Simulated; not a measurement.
# The interstitial Mg_i (void) in CaO (Fm-3m) at charge 0, part 2 of 2

Wanted: the geometry of Mg_i (void) at charge 0 in CaO (Fm-3m), and the states that it brings. We take a cell of 54 host atoms with 1 Mg put in.

Plane-wave PAW DFT, r2SCAN; relaxation and single points of a defect supercell.

So far: The structure; Relaxation, r2SCAN.

## 3. Single point

Level of this step: plane-wave PAW DFT, r2SCAN; single point of a neutral defect supercell on the structure relaxed with r2SCAN; PAW set soft_1.

The relaxed structure is kept and the sampling changed to a 2×2×2 shifted mesh. This run also reports how far each state near the gap is spread.

The sampling is now a 2×2×2 shifted mesh.

File q0.point/input.yaml:

```yaml
crystal:
  checkpoint: "../q0.relax.run"
  host: checkpoint
basis:
  ecutwfc: 500
  xc_grid: 2
hamiltonian:
  xc: r2scan
  pseudopotentials: { kind: paw, paw: { folder: soft_1 } }
kpoints:
  mp_grid: { grid: [2, 2, 2], shift: [0.5, 0.5, 0.5] }
scf:
  occupations: { method: fermi_dirac, width: 0.01 }
  max_iter: 80
output:
  forces: true
  eigenvalues: true
  charged_corrections:
    epsilon: 3.85
    static_epsilon: 16.67
    defect_position: [0.083333, 0.75, 0.75]
  eigenstates: { localisation: true }
  populations: true
  band_densities: [{ bands: [v1, v1] }, { bands: [c1, c1] }]
  write_density: true
  write_potential: true
  volumetric_format: npy
  elf: true
checkpoint:
  read: "../q0.relax.run"
  write: "../q0.point.run"
  compress: false
  write_wavefunctions: false
  write_every: 100000
```

Launch:

```bash
> dft run input.yaml --threads 4 --pin off --max-ram 15073MiB --backend cpu --events-out ev --progress --plain --runs-dir out
```

Numbers of over 12 decimals in the logs are rounded to 6 here.

The program printed:

```text
[...]
crystal.checkpoint: the structure is that of <dir>, a `relax` run, at its step 9: its result, under r2scan at a charge of 0 e; 55 atoms read, 0 with a starting moment; crystal.structure_sha256 for this input is
[...]
Crystal: 55 atoms, lattice volume = 744.345 Å³
Basis set: ecut = 500 eV, 18883 PW (Γ), exchange–correlation on 150×150×150 points (8 copies of the dense FFT grid, shifted against one another)
Bands: 276, of which v1, the nominal top of the filled ones, is band 221 counted from 1 (220 counted from 0)
Symmetry: 1 space group operations
[...]
k-points: 4 of 8 (time reversal used)
[...]
Stability of the state it starts from, as read at its close in the unpolarized treatment: not read negative (Ritz values of 1 − χ₀K, real part plus size of imaginary part, from 1.1 to 1.9, by its mixing steps under no symmetry)
[...]
SCF iter   8: F=-66559.999964 eV  HF=-66559.999964 eV  |F-HF|=4.76e-9  |Δ(HF+E_count)|=   8.37e-9  Δρ=1.16e-6  dr2=6.09e-9  dr2_τ=9.38e-10  ethr=2.26e-11  ⟨swp⟩=19.0  Hψ=8709  notcnv=0
SCF 1 converged in 8 iterations: F = -66559.999964 eV  dr2 = 6.09e-9
[...]
SCF converged after 8 iterations
Free energy (F): -66559.999964 eV
[...]
Internal energy: -66559.997474 eV  (E = F + TS)
E sigma→0 (E₀):  -66559.998719 eV
Entropy (-TS):   -0.002490 eV (-0.045 meV/atom)
Fermi energy:    12.268710 eV
[...]
--- Forces (eV/Å), atoms counted from 1 ---
  atom   1  Ca    -0.03414361     0.07332968    -0.04642468
  atom   2  O      0.04395797    -0.03778665     0.02372061
  [... 2 atoms left out ...]
  atom   5  Ca    -0.07048623     0.17022778    -0.06458480
  [... 6 atoms left out ...]
  atom  12  O     -0.02024686     0.09556635    -0.02381067
  atom  13  Ca     0.06112102    -0.06737610     0.01618577
  [... 2 atoms left out ...]
  atom  16  O      0.02510621    -0.05789330     0.01799607
  atom  17  Ca     0.02313267    -0.02142611     0.02631639
  atom  18  O     -0.00937882     0.00828082    -0.01105149
  [... 6 atoms left out ...]
  atom  25  Ca    -0.01153522     0.12903362    -0.00249109
  [... 9 atoms left out ...]
  atom  35  Ca     0.01875537    -0.06738173     0.05591701
  [... 18 atoms left out ...]
  atom  54  O      0.02362533    -0.06395855     0.03523720
  atom  55  Mg    -0.00125127     0.02623259    -0.00172275
  max |Σ_I F_I| component: 3.95e-2 eV/Å
--- Band table (eV) ---
[...]
[... further k-points left out ...]
--- Löwdin populations: 55 sites ---
  site symbol       q [e]
     0     Ca      8.3311
     1      O      7.3610
  [... 2 atoms left out ...]
     4     Ca      8.3144
  [... 6 atoms left out ...]
    11      O      7.3766
    12     Ca      8.3152
  [... 2 atoms left out ...]
    15      O      7.3753
    16     Ca      8.3147
    17      O      7.3747
  [... 6 atoms left out ...]
    24     Ca      8.3326
  [... 9 atoms left out ...]
    34     Ca      8.3152
  [... 18 atoms left out ...]
    53      O      7.3753
    54     Mg      8.4487
  spilling = 0.022198 (of n_electrons = 442.000000)
--- Band densities, each state counted as filled ---
  window                                       electrons  max residual (eV)  cut levels
  bands: [v1, v1]                               2.000000             3.2e-9           0
  bands: [c1, c1]                               2.000000             1.1e-4           0
```

The job ended after 2 min (4 threads of Arm Neoverse V1, shared host; peak memory 4.8 GiB; 7.5 min of CPU time).

Under r2SCAN at a 2×2×2 shifted mesh the largest force component on this structure is 0.17 eV/Å, so it isn't at rest in these settings.

States next to the filling edge at the first k-point, on the run's own zero (eigenstates.tsv). The participation number counts the atoms that a state is spread over, of 55; bands count from 0.

| spin | band | energy (eV) | occupation | participation | largest share on | share |
| --- | --- | --- | --- | --- | --- | --- |
| both | 215 | 7.227 | 2.00 | 19.3 | O26 | 0.12 |
| both | 216 | 7.242 | 2.00 | 17.3 | O22 | 0.12 |
| both | 217 | 7.343 | 2.00 | 16.1 | O46 | 0.15 |
| both | 218 | 7.475 | 2.00 | 20.0 | O46 | 0.10 |
| both | 219 | 7.476 | 2.00 | 19.0 | O46 | 0.11 |
| both | 220 | 12.242 | 1.86 | 42.0 | Ca5 | 0.06 |
| both | 221 | 12.295 | 0.14 | 44.7 | Ca35 | 0.04 |
| both | 222 | 12.357 | 0.00 | 44.1 | Ca11 | 0.04 |
| both | 223 | 12.716 | 0.00 | 41.2 | Ca5 | 0.06 |
| both | 224 | 12.750 | 0.00 | 42.4 | Ca13 | 0.05 |
| both | 225 | 12.799 | 0.00 | 42.0 | Ca17 | 0.05 |

Under r2SCAN at the first k-point of a 2×2×2 shifted mesh, the highest filled state is spread over 42 of 55 atoms, and the lowest empty one, 0.05 eV above it, is spread over 45 of 55 atoms.

Valence electrons by atom (Löwdin), nearest atoms first, with the excess over far atoms of the same element, which can also hold differences between inequivalent host sites (the log counts sites from 0):

```
atom  distance from the centre (Å)  electrons  excess
Mg55                          0.03      8.449       -
 O12                          1.91      7.377   0.014
 O18                          1.93      7.375   0.012
 O54                          1.94      7.375   0.013
 O16                          1.94      7.375   0.013
Ca13                          2.44      8.315  -0.016
Ca35                          2.44      8.315  -0.016
Ca17                          2.45      8.315  -0.016
```

Smooth density of the highest filled band in the ac plane at fractional y = 0.750, through the centre, with atoms of Mg within 0.45 Å of it.

Values in units of 1e-3 Å⁻³, 13 rows by 16 columns, each cell a mean:
```
1.8 0.5 0.9 1.0 3.2 5.6 1.5 1.2 1.2 1.8 5.3 2.2 1.1 1.0 0.5 2.9
1.3 0.5 0.4 0.4 0.6 2.8 1.9 0.6 0.5 0.4 2.3 2.8 0.7 0.4 0.4 0.6
0.5 0.6 0.4 0.4 0.5 2.0 3.1 2.1 0.8 0.5 1.7 3.0 2.3 0.9 0.4 0.4
1.0 0.7 0.6 0.9 0.6 1.8 3.4 3.5 2.7 1.5 2.7 3.5 3.3 2.1 0.8 1.1
2.4 0.6 0.4 1.0 2.3 6.1 3.9 2.3 2.3 3.6 7.3 3.2 2.2 1.9 3.8 7.4
2.2 0.3 0.4 0.4 0.4 2.9 3.2 0.6 0.6 0.4 3.7 2.9 0.6 0.7 0.7 4.3
2.6 1.8 0.9 0.3 0.7 2.2 3.7 2.3 0.9 0.7 2.4 4.2 2.7 1.1 0.7 1.5
3.4 3.3 2.6 1.4 0.8 3.0 4.1 4.0 2.6 0.7 2.7 4.5 4.5 3.3 1.1 1.7
4.7 2.5 2.3 2.9 4.1 5.1 3.4 2.8 3.0 4.3 6.7 4.5 3.3 3.4 4.2 5.8
3.8 0.6 0.7 0.6 1.4 4.5 1.1 0.7 0.7 0.8 5.0 2.3 0.7 0.9 0.6 3.2
3.3 1.9 0.8 0.4 0.8 2.8 2.8 1.1 0.5 0.5 2.1 3.6 2.0 0.9 0.6 1.7
3.4 3.4 2.2 0.8 0.8 2.8 3.9 3.1 1.4 0.4 2.1 3.8 4.0 2.5 0.9 2.0
3.3 2.6 2.7 2.8 3.1 4.7 3.8 3.4 3.2 3.0 4.1 3.9 3.4 2.9 3.6 6.8
```
Columns run along a (10.2 Å), rows up along c (10.2 Å). Atoms in or near the plane, at fractional coordinates: Mg at (0.08, 0.75).

Smooth density of the lowest empty band in the ac plane at fractional y = 0.750, through the centre, with atoms of Mg within 0.45 Å of it.

Ten steps, logarithmic in the rise over the least value, from '0' (0.14 × 1e-3 Å⁻³) to '9' (9.48 × 1e-3 Å⁻³), each cell a mean:
```
74245556776334445787555543579
75213322477413331378622332257
76434421467531342146642245446
55433543466653222235654345434
34321333356765410235665432211
25542332246776642045666642012
33553565346777766446777764223
54333567777777777887777777765
54212457899866666899666667898
73102334589964443489723454699
75103552257863343258863354467
76533454357775444357876555456
77654322457777654346787654456
77765431467787764156788765246
77666654467778887467887777646
77655667777777788889877778888
86444446887555567899765556799
85012222687413442378732332258
76411332367532343368864444346
77642243345543234457876544456
77764223345554323356787653356
77776531345555542246778776566
77777664345555565446777777898
75666677765555567877776666899
```
Columns run along a (10.2 Å), rows up along c (10.2 Å). Atoms in or near the plane, at fractional coordinates: Mg at (0.08, 0.75).

Valence density in the ac plane at fractional y = 0.750, through the centre, with atoms of Mg within 0.45 Å of it. It is the smooth field of the valence electrons, not physical close to the nuclei.

Ten steps, logarithmic in the rise over the least value, from '0' (0 e/Å³) to '9' (22 e/Å³), each cell a mean:
```
21000012443101101344210000122
11112211233212221233211122111
00123321111112332111111233311
11123432100001333210000134421
36742332100000122210000013321
38983111100000011110000001111
15895101100000001221000000110
01343101121000002343100001221
11112111233211111344311111233
21123321123222221233311222223
11123432111112332111111233211
00012332100001333210001233321
00001222100000122210000122221
00000011100000011110000001110
00000011210000001221000001121
21000013331000002343100001234
42111012443101111344311111244
32112211233212221233311222123
11113332111112332111111233211
00012332100001333210001233320
00001222100000122210000112221
00000011100000011110000001211
00000012210000001221000001222
20000012332000002343100000233
```
Columns run along a (10.2 Å), rows up along c (10.2 Å). Atoms in or near the plane, at fractional coordinates: Mg at (0.08, 0.75).

From the caveats of place-levels on the r2SCAN run of this state at a 2×2×2 shifted mesh, each cut to its opening words:

- charge 0: a band-filling correction moves a carrier to the host's band edge, which changes its energy by -0.006 eV
- charge 0: its alignment with the host at atomic sites is doubtful: the mean over the far sites moves by -0.0994 eV from their farther parts to their nearer, more than [...]
- charge 0: its displacements don't fall off away from the defect: farther atoms stand 0.019 Å off the host's places

## 4. Summary of results

```
charge                                                                 : 0
total moment                                                           : none, the run has no spin polarisation
energy gained in the first finished relaxation of this state as set up : 7.06 eV, from the start as set up
largest displacement from the places given at the start                : 0.40 Å
neighbours of Mg55                                                     : O 1.93, O 1.93, O 1.93, O 1.94, Ca 2.45, Ca 2.45, Ca 2.45, Ca 2.45 Å
highest filled state at the first k-point                              : spread over 42 of 55 atoms
lowest empty state at the first k-point                                : 0.05 eV above it, spread over 45 of 55 atoms
```

**Reading.** At charge 0 the cell relaxes by 7.06 eV from its start (a figure that depends in part on that start) in its first finished relaxation; after the last one (r2SCAN) atoms stand up to 0.40 Å from the places given at the start; at the first k-point the highest filled state is spread over 42 of 55 atoms and the lowest empty one lies 0.05 eV above it. place-levels (r2SCAN) holds charge 0 at 0 μB (lowest) and 2 μB (0.31 eV over the lowest), and puts (+1/0) at 4.25 eV (with band filling) above the valence top, with a gap of 4.20 eV. The energy fell by 7.061 eV from the randomly displaced start; against the sites as typed, Ca5 ends farthest off, by 0.40 Å, once the mean shift is taken out. Under r2SCAN at a 2×2×2 shifted mesh, the place-levels run that reads this state adds a band-filling term of -0.01 eV, which it does where it finds carriers beyond a band edge of the host. What this leaves open: r2SCAN makes the gap too small and tends to spread out bound carriers; force components of up to 0.17 eV/Å remain in a run at the final settings.

[Logs are printed without paths, hosts, clocks, repeated set-up lines and the standing remarks that a program may print on its own settings, such as how far it seeks lower states.]

[Hosts, paths, dates, database ids (printed as entryN), source tags and the programs' standing remarks are cut or masked in the printed files.]

[A defect's name tells the site on which it was built; relaxed atoms can leave that site.]

[For some hosts the program warned that the k-mesh of the response run may be too coarse for force constants and the static dielectric constant; such warnings are not shown here.]
